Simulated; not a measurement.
**SiC (F-43m):H_i (bond centre, by C), thermodynamic levels from a 54-atom cell**

Wanted: the transition levels of a hydrogen interstitial in SiC (F-43m), from a cell of 54 host atoms with 1 H put in.

Method: place-levels on r2SCAN runs: charge-transition levels and formation energies with image-charge correction and potential alignment at the atomic sites; PAW set soft_1.

**What experiment says.**

For SiC, cubic 3C zincblende (literature value), “Insight into the structural, elastic and electronic properties of a new orthorhombic 6O-SiC polytype” (2020, pmc:7200658) quotes earlier work: band gap (indirect gap) 2.4 eV [literature value; measurement temperature and method not stated].

Most raw output is cut from this account.

## Step 1: Set-up

The cell holds 55 atoms: 27 Si, 27 C and 1 H. Cell: a = 9.242 Å, b = 9.242 Å, c = 9.242 Å, α = 60.0°, β = 60.0°, γ = 60.0°. It derives from SiC (space group F-43m). Nearest the centre at fractional (0.375, 0.375, 0.542): H55 at 0.00 Å, Si29 at 0.94 Å, C28 at 0.94 Å, C30 at 2.37 Å, C24 at 2.37 Å, C12 at 2.37 Å, Si33 at 2.37 Å, Si45 at 2.37 Å.

The host's dielectric constants go in as inputs: 7.06 for the electrons alone, 10.43 with the ions, computed on the host (DFPT, PBEsol, on the r2SCAN cell), and a cell off the functional's own equilibrium shifts the ionic part.

The cell's shortest repeat is 9.2 Å.

## Step 2: The runs of each charge state

A transition level is the Fermi level at which two charge states cost the same, so each charge needs its own total energy, at its own relaxed structure.

Each atom starts 0.05 Å or so off its site in a random direction: a symmetric start keeps its symmetry, and would miss off-centre moves and Jahn–Teller distortions. Forces are taken on a 2×2×2 shifted mesh. The cell holds 1 electron more than the neutral one, with a uniform background that keeps it neutral on the whole.

The sampling was tested on the host first: at the k-points planned (1x1x1 shifted 0.25 0.25 0.25) its energy lies 0.119 eV an atom from the dense-mesh value, so the final energies take a denser sampling.

One state's input; the others differ in charge, spin, start and seed, and in occupations where the table says so.

qm1.relax/input.yaml reads:

```yaml
crystal:
  lattice:
    - [0.0, 6.53488873, 6.53488873]
    - [6.53488873, 0.0, 6.53488873]
    - [6.53488873, 6.53488873, 0.0]
  atoms:
    - { symbol: Si, position: [0.0, 0.0, 0.0] }
    - { symbol: C, position: [0.08333333, 0.08333333, 0.08333333] }
[... 8 atom lines left out ...]
    - { symbol: Si, position: [0.0, 0.33333333, 0.66666667] }
    - { symbol: C, position: [0.08333333, 0.41666667, 0.75] }
[... 3 atom lines left out ...]
    - { symbol: C, position: [0.08333333, 0.75, 0.41666667] }
    - { symbol: Si, position: [0.0, 0.66666667, 0.66666667] }
[... 4 atom lines left out ...]
    - { symbol: C, position: [0.41666667, 0.08333333, 0.41666667] }
    - { symbol: Si, position: [0.33333333, 0.0, 0.66666667] }
    - { symbol: C, position: [0.41666667, 0.08333333, 0.75] }
[... 2 atom lines left out ...]
    - { symbol: Si, position: [0.33333333, 0.33333333, 0.33333333] }
    - { symbol: C, position: [0.41666667, 0.41666667, 0.41666667] }
    - { symbol: Si, position: [0.33333333, 0.33333333, 0.66666667] }
    - { symbol: C, position: [0.41666667, 0.41666667, 0.75] }
[... 2 atom lines left out ...]
    - { symbol: Si, position: [0.33333333, 0.66666667, 0.33333333] }
    - { symbol: C, position: [0.41666667, 0.75, 0.41666667] }
    - { symbol: Si, position: [0.33333333, 0.66666667, 0.66666667] }
[... 4 atom lines left out ...]
    - { symbol: C, position: [0.75, 0.08333333, 0.41666667] }
    - { symbol: Si, position: [0.66666667, 0.0, 0.66666667] }
[... 3 atom lines left out ...]
    - { symbol: Si, position: [0.66666667, 0.33333333, 0.33333333] }
    - { symbol: C, position: [0.75, 0.41666667, 0.41666667] }
    - { symbol: Si, position: [0.66666667, 0.33333333, 0.66666667] }
[... 7 atom lines left out ...]
    - { symbol: H, position: [0.375, 0.375, 0.541667] }
  host:
    repeats: [3, 3, 3]
    atoms:
      - { symbol: Si, position: [0.0, 0.0, 0.0] }
      - { symbol: C, position: [0.25, 0.25, 0.25] }
total_charge: -1
basis:
  ecutwfc: 500
  xc_grid: 2
hamiltonian:
  xc: r2scan
  pseudopotentials: { kind: paw, paw: { folder: soft_1 } }
kpoints:
  mp_grid: { grid: [2, 2, 2], shift: [0.5, 0.5, 0.5] }
scf:
  occupations: { method: fixed }
  max_iter: 60
output:
  forces: true
  charged_corrections:
    epsilon: 7.06
    static_epsilon: 10.43
    defect_position: [0.375, 0.375, 0.541667]
relax:
  f_tol: 0.02
  max_steps: 80
  random_displacement: { amplitude: 0.05, seed: 2476 }
checkpoint:
  write: "../qm1.relax.run"
  compress: false
  write_wavefunctions: true
  write_every: 100000
```

Run with:

```
dft run input.yaml --threads 4 --pin off --max-ram 7536MiB --backend cpu --events-out ev --progress --plain --runs-dir out
```

The run of this state that the levels use, under r2SCAN:

qm1.point/input.yaml reads:

```yaml
crystal:
  checkpoint: "../qm1.relax.run"
  host: checkpoint
total_charge: -1
basis:
  ecutwfc: 500
  xc_grid: 2
hamiltonian:
  xc: r2scan
  pseudopotentials: { kind: paw, paw: { folder: soft_1 } }
kpoints:
  mp_grid: { grid: [2, 2, 2], shift: [0.5, 0.5, 0.5] }
scf:
  occupations: { method: fixed }
  max_iter: 60
output:
  forces: true
  eigenvalues: true
  charged_corrections:
    epsilon: 7.06
    static_epsilon: 10.43
    defect_position: [0.375, 0.375, 0.541667]
  eigenstates: { localisation: true }
  populations: true
  band_densities: [{ bands: [v1, v1] }, { bands: [c1, c1] }]
  write_density: true
  write_potential: true
  volumetric_format: npy
checkpoint:
  read: "../qm1.relax.run"
  write: "../qm1.point.run"
  compress: false
  write_wavefunctions: false
  write_every: 100000
```

Relaxations under r2SCAN at a 2×2×2 shifted mesh; times on 4 threads of Arm Neoverse V2, shared host:

```
charge  moment (μB)  occupations    outcome  steps  largest displacement against the far atoms (Å)     time
    −1            0        fixed  converged      9                                            0.70  2.8 min
     0            1        fixed  converged      9                                            0.61  7.6 min
    +1            0        fixed  converged     11                                            1.17  3.3 min
```

Single points under r2SCAN at a 2×2×2 shifted mesh; times on 4 threads of Arm Neoverse V2, shared host:

```csv
charge,moment (μB),occupations,outcome,time
−1,0,fixed,converged,23 s
0,1,fixed,converged,45 s
+1,0,fixed,converged,22 s
```

Distances (Å) from H55 to the nearest atoms after relaxation with r2SCAN:

```csv
charge,moment (μB),1.,2.,3.,4.,5.,6.
−1,0,C 1.08,Si 1.75,Si 2.35,Si 2.36,Si 2.36,C 2.50
0,1,C 1.08,Si 1.68,Si 2.30,Si 2.30,C 2.40,Si 2.46
+1,0,C 1.11,Si 1.84,Si 1.91,C 2.14,Si 2.16,C 2.21
```

## Step 3: Levels against the band edges, r2SCAN

A charged cell interacts with its images and the background, and its potential has another zero than the host's. place-levels removes the first by a point-charge model, screened by the static dielectric constant since the ions have relaxed around the charge, and the second by comparing potentials at atoms far from the defect.

The host is a run of the defect-free crystal in the same cutoffs, grids and k-points, so that basis and sampling errors cancel in part in the differences. The host is run in a cell of 2 atoms on a matching mesh. Its band edges are searched through the zone by a band path, so the gap is smaller than, or equal to, that on the mesh. Chemical potentials are energies per atom of H (H2 molecule), run with the same functional and cutoff.

levels.point.yaml reads:

```yaml
host:
  run: host.point.run
states: [qm1.point.run, q0_M1.point.run, qp1.point.run]
geometry_from:
  qm1.point.run: qm1.relax.run
  q0_M1.point.run: q0_M1.relax.run
  qp1.point.run: qp1.relax.run
  host.point.run: host.relax.run
chemical_potentials:
  H:
    energy: -15.945394
    dataset: "<sha256 of the dataset>"
epsilon: 7.06
static_epsilon: 10.43
vertical:
  - { from: qm1.point.run, to: qm1.point_neutral.run }
  - { from: qp1.point.run, to: qp1.point_neutral.run }
```

Run with:

```
dft place-levels levels.point.yaml -- --threads 4 --pin off --max-ram 7536MiB
```

The job ended after 0.29 s (4 threads of Arm Neoverse V2, shared host).

Levels between the charges placed, in eV above the valence top:

```csv
,gap (eV),(+1/0),(0/−1)
r2SCAN,1.71,1.87,2.00
```

Corrections by state:

```csv
charge,moment (μB),image terms and alignment (eV),band filling (eV),ε used,"over the lowest of its charge, as the program ranks them, band filling apart (eV)"
+1,0.0,0.277,-,10.43,0.000
0,1.0,0.000,-,-,0.000
−1,0.0,0.140,-0.106,10.43,0.000
```

The charged structures listed were also run neutral, and place-levels reads from each pair, by the potential or the spins, how wide the charge is by which they differ; that can be the carrier of either run.

```
charge  rms radius (Å)  spread where it is widest against the cell (Å)  wide from (Å)  reading
    +1             5.1                                            3.17           1.31     wide
    −1             2.9                                            1.81           1.31     wide
```

The neutral runs of these pairs need not share the spin of the lowest neutral state, and very wide values only mean spread over the cell.

From the program's caveats on the states, each cut to its opening words:

- charge +1: it parts from the run at its places by a charge that spreads by about 3.2 Å along one vector (1.3 Å or more is wide), by its potential at epsilon 7.06, taken [...]
- charge 0 (1 μB): flagged: stability check not made
- charge −1: it parts from the run at its places by a charge that spreads by about 1.8 Å along one vector (1.3 Å or more is wide), by the spins about the atoms, where the [...]
- charge −1: a band-filling correction moves a carrier to the host's band edge, which changes its energy by -0.106 eV
- charge −1: its alignment with the host at atomic sites is doubtful: the mean over the far sites moves by +0.0505 eV from their farther parts to their nearer, more than [...]

The host's formation energy from the elements is -0.356 eV per atom; it sets how far the chemical potentials can move.

Formation energies (eV), C-rich (Δμ(C) = 0.00 eV, Δμ(Si) = -0.71 eV, Δμ(H) = 0.00 eV):

| charge | Fermi level at the valence top | at the conduction bottom |
| --- | --- | --- |
| +1 | 1.09 | 2.80 |
| 0 | 2.96 | 2.96 |
| −1 | 4.95 | 3.24 |

Formation energies (eV), Si-rich (Δμ(Si) = 0.00 eV, Δμ(C) = -0.71 eV, Δμ(H) = 0.00 eV):

```
charge  Fermi level at the valence top  at the conduction bottom
    +1                            1.09                      2.80
     0                            2.96                      2.96
    −1                            4.95                      3.24
```

## Step 4: Another choice

The levels are placed again with one choice changed, to see how much they rest on it.

levels.try0.yaml is levels.point.yaml with these lines changed:

```diff
-epsilon: 7.06
-static_epsilon: 10.43
+epsilon: 1.0001
+static_epsilon: 1.0001
```

Run with:

```
dft place-levels levels.try0.yaml -- --threads 4 --pin off --max-ram 7536MiB
```

Wall time 0.27 s (4 threads of Arm Neoverse V2, shared host).

The change: no screening of the image charge.

Levels in eV above the valence top; the changed ones are not the defect's:

|  | gap (eV) | (+1/0) | (0/−1) |
| --- | --- | --- | --- |
| changed | 1.71 | 0.39 | 2.00 |
| as set up | 1.71 | 1.87 | 2.00 |

The largest shift is 1.48 eV, band-filling terms included.

## Step 5: Summary of results

| Quantity | Value |
| --- | --- |
| gap of the host | 1.71 eV (r2SCAN) |
| level (plus 1/0) | 1.87 eV above the valence top, past the conduction bottom |
| level (0/minus 1) | 2.00 eV above the valence top, past the conduction bottom (2.10 eV above the valence top without the band-filling term) |
| lowest of the charges placed, just above the valence top (0.02 eV) | +1 |
| lowest of the charges placed, just below the conduction bottom (0.02 eV) | +1 |
| lowest formation energy at mid-gap of the charges run, C-rich | 1.94 eV |
| lowest formation energy at mid-gap of the charges run, Si-rich | 1.94 eV |

What this shows: Of the charges placed (−1, 0 and +1), +1 is the lowest from 0.02 eV above the valence top to 0.02 eV below the conduction bottom, a gap of 1.71 eV. Charges above +1 were not placed, so these runs say nothing of levels that involve them. States placed: +1 at 0 μB; 0 at 1 μB; −1 at 0 μB. Other spin states or structures, where not listed, weren't placed. The program finds carriers beyond a band edge of the host and adds a band-filling term at charge −1 (-0.11 eV); steps to such a charge show no bound level, and a defect level inside a band would be read the same way. At charge +1 the atom put in ends up to 1.2 Å from its starting place, so the name tells the start alone and the levels can join different sites. H is taken at its element; compounds, which aren't counted here, bound the chemical potentials and would shift these formation energies. The program doubts the alignment of potentials for at least one state, a sign that the cell is small. Keep in mind: r2SCAN makes the gap too small and tends to spread out bound carriers.

Calculation against experiment:

| quantity | measured | r2SCAN |
| --- | --- | --- |
| band gap (least gap of the host) (eV) | 2.4 | 1.71 (-0.69 eV) |

Measured values from pmc:7200658 (2020).

Verdict: The band gap is off by -0.69 eV: a clear miss. Local and semilocal functionals usually give gaps below the measured ones. Zero-point and thermal motion shift the measured gap.

[Logs are printed without paths, hosts, clocks, repeated set-up lines and the standing remarks that a program may print on its own settings, such as how far it seeks lower states.]

[Hosts, paths, dates, database ids (printed as entryN), source tags and the programs' standing remarks are cut or masked in the printed files.]

[Where a table of states has a column of steps, it counts the stored structures, which are thinned; the runs took as many ionic steps or more.]

[A defect's name tells the site on which it was built; relaxed atoms can leave that site.]

[For some hosts the program warned that the k-mesh of the response run may be too coarse for force constants and the static dielectric constant; such warnings are not shown here.]
